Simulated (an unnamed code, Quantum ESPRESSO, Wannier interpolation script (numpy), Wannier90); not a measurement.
# BiSb: spin Hall conductivity from Wannier functions, part 3 of 3

How well does BiSb turn a charge current into a spin current?

Quantum ESPRESSO and Wannier90; PBE, plane waves, spinors with spin–orbit coupling; Wannier interpolation.

So far. Step 8 (Berry-phase sums): The model follows the run's bands within 1.15 eV of the Fermi energy to 19 meV r.m.s. and 83 meV at worst, inside the 50 and 400 meV that were set as limits. Step 8 (Berry-phase sums): On the meshes from coarse to fine the spin Hall component z:xy at 300 K reads 1097, 1116 and 1115 (hbar/e) S/cm. The last step changes it by under 1 %, so at the Fermi energy the sum has settled for this model.

## Step 9: Spin Hall conductivity by postw90

Level of this step: PBE plane-wave DFT on spinors with spin-orbit coupling, PseudoDojo norm-conserving fully relativistic potentials; Wannier interpolation, rigid bands, intrinsic parts (Wannier90).

postw90 gives one component by its own formula, as a check of size and sign.

w.win

```
(the same file with)
berry = true
berry_task = shc
shc_method = qiao
berry_kmesh = 28 28 28
shc_alpha = 3
shc_beta = 1
shc_gamma = 2
kubo_adpt_smr = false
kubo_smr_fixed_en_width = 0.1
fermi_energy_min = 8.4143
fermi_energy_max = 10.4143
fermi_energy_step = 0.1
```

Started as:

```bash
$ OMP_NUM_THREADS=1 mpirun -n 2 postw90.x w > shc.out
```

The program printed:

```text
[excerpt: banners, tables of k-points and intermediate centres left out]
                                    SYSTEM
                                    ------
                              Lattice Vectors (Ang)
                    a_1     2.226296   1.285352   3.975150
                    a_2    -2.226296   1.285352   3.975150
                    a_3     0.000000  -2.570705   3.975150
                   Unit Cell Volume:      68.25112  (Ang^3)
                        Reciprocal-Space Vectors (Ang^-1)
                    b_1     1.411130   0.814716   0.526872
                    b_2    -1.411130   0.814716   0.526872
                    b_3     0.000000  -1.629433   0.526872
 *----------------------------------------------------------------------------*
 |   Site       Fractional Coordinate          Cartesian Coordinate (Ang)     |
 +----------------------------------------------------------------------------+
 | sb   1   0.76803   0.76803   0.76803   |    0.00000   0.00000   9.15912    |
 | bi   1   0.23197   0.23197   0.23197   |   -0.00000   0.00000   2.76632    |
 *----------------------------------------------------------------------------*
 *-------------------------------- POSTW90 -----------------------------------*
 |  Number of Wannier Functions               :                16             |
 |  Number of electrons per state             :                 1             |
 |  Scissor shift applied to conduction bands :             0.000             |
 |  Number of valence bands                   :       not defined             |
 |  Fermi energy     :      21 steps from    8.414 to   10.414 eV             |
 |  Output verbosity (1=low, 5=high)          :                 1             |
 |  Timing Level (1=low, 5=high)              :                 1             |
[... cut ...]
 | Completeness relation is fully satisfied [Eq. (B1), PRB 56, 12847 (1997)]  |
 +----------------------------------------------------------------------------+
 |                  b_k Vectors (Ang^-1) and Weights (Ang^2)                  |
 |                  ----------------------------------------                  |
 |            No.         b_k(x)      b_k(y)      b_k(z)        w_b           |
 |            ---        --------------------------------     --------        |
 +----------------------------------------------------------------------------+
 |                           b_k Directions (Ang^-1)                          |
 |                           -----------------------                          |
 |            No.           x           y           z                         |
 |            ---        --------------------------------                     |
 +----------------------------------------------------------------------------+
 Reading restart information from file w.chk :
 written on   at 20:47:47 ... done
 Reading overlaps from w.mmn in get_AA_R
 Computed and read Wannier centres different. This can happen for guiding_centres=T
 Reading spin matrices from w.spn in get_SS_R : Created
 Reading spin matrices from w.spn in get_SHC_R : Created
 Reading overlaps from w.mmn in get_SHC_R
 Properties calculated in module  b e r r y
   * Spin Hall Conductivity
     Qiao's SHC (Phys.Rev.B 98.214402)
     Fermi energy scan
 Calculation started
   k-points       wall      diff
 Interpolation grid: 28 28 28
 Using fixed smearing
       fixed smearing width    0.100 eV
 Output data files related to Spin Hall conductivity:
   * w-shc-fermiscan.dat
 All done: postw90 exiting
```

Hardware: 2 MPI ranks of Arm Neoverse V2, shared host.

T = 0 K, mesh [28, 28, 28]; the frozen window ends at +1.1 eV, and values beyond are untested. Table of spin Hall conductivity, y:zx by shift of the Fermi energy, zero at the Fermi energy typed for the model:

```
shift of the Fermi energy (eV)  spin Hall conductivity, y:zx ((hbar/e) S/cm)
                        -1.000                                           271
                        -0.900                                           386
                        -0.800                                           510
                        -0.700                                           602
                        -0.600                                           608
                        -0.500                                           686
                        -0.400                                           783
                        -0.300                                           790
                        -0.200                                           830
                        -0.100                                           817
                         0.000                                           850
                         0.100                                           986
                         0.200                                           959
                         0.300                                           812
                         0.400                                           840
                         0.500                                           661
                         0.600                                           520
                         0.700                                           341
                         0.800                                           236
                         0.900                                           210
                         1.000                                           310
```

The scan is centred on the Fermi energy typed for the model. At zero temperature and on this coarse mesh it is a rough check: at zero shift it gives 850, and the dense sum at 300 K gave 579 for this component. The two also damp close pairs of states differently (0.1 and 0.02 eV), which matters where spin–orbit splittings are that small.

## Step 10: A check by hand

The volume an atom is 34.13 Å³, and its cube root, d = 3.24 Å, serves as a length scale. One conductance quantum over that length gives (e²/h)/d = 3.874×10⁻⁵ S / 3.24×10⁻⁸ cm = 1196 S/cm. The computed 1115 (ħ/e) × S/cm is 0.93 of that. For a sample with a resistivity of 50 μΩ cm (σ = 2×10⁴ S/cm, a value assumed for the example) the spin Hall angle, θ = (2e/ħ) σ_s/σ, would be 2 × 1115/20000 = 11 %; authors who leave out the factor 2 quote half of that.

## Step 11: Results

```
spin Hall conductivity z:xy (spin:current,field) at 300 K                       : 1115 (hbar/e) S/cm
orbital Hall conductivity z:xy at 300 K, atom-centred L of all projected shells : -327 (hbar/e) S/cm
Wannier functions                                                               : 16, miss along the path 19 meV r.m.s. near the Fermi energy
```

What this shows: The spin Hall conductivity z:xy is 1115 (hbar/e) S/cm, a sizeable value. Within ±0.9 eV this spin Hall component is largest in size, about 1187, with the Fermi energy shifted by -0.05 eV; away from zero shift the mesh wasn't checked. The curvature on the map reaches about 40 Å². Only the intrinsic part is computed; wherever there are carriers, scattering adds side-jump and skew parts of either sign. The cell comes from a database of computed structures and need not be a phase that has been made.

[Logs and program files are shortened in this print: banners, set-up blocks, solver, clock and traceback lines can be left out without a mark of their own.]

[Logs are printed without paths, hosts, clocks, repeated set-up lines and the standing remarks that a program may print on its own settings, such as how far it seeks lower states.]

[Hosts, paths, dates, database ids (printed as entryN), source tags and the programs' standing remarks are cut or masked in the printed files.]

[Where a cell is said to come from a database of computed structures, the database is the Materials Project.]

[Lattice constants of own cells that a recipe calls measured were typed without a cited source.]

[This study's Quantum ESPRESSO runs used version 7.5.]
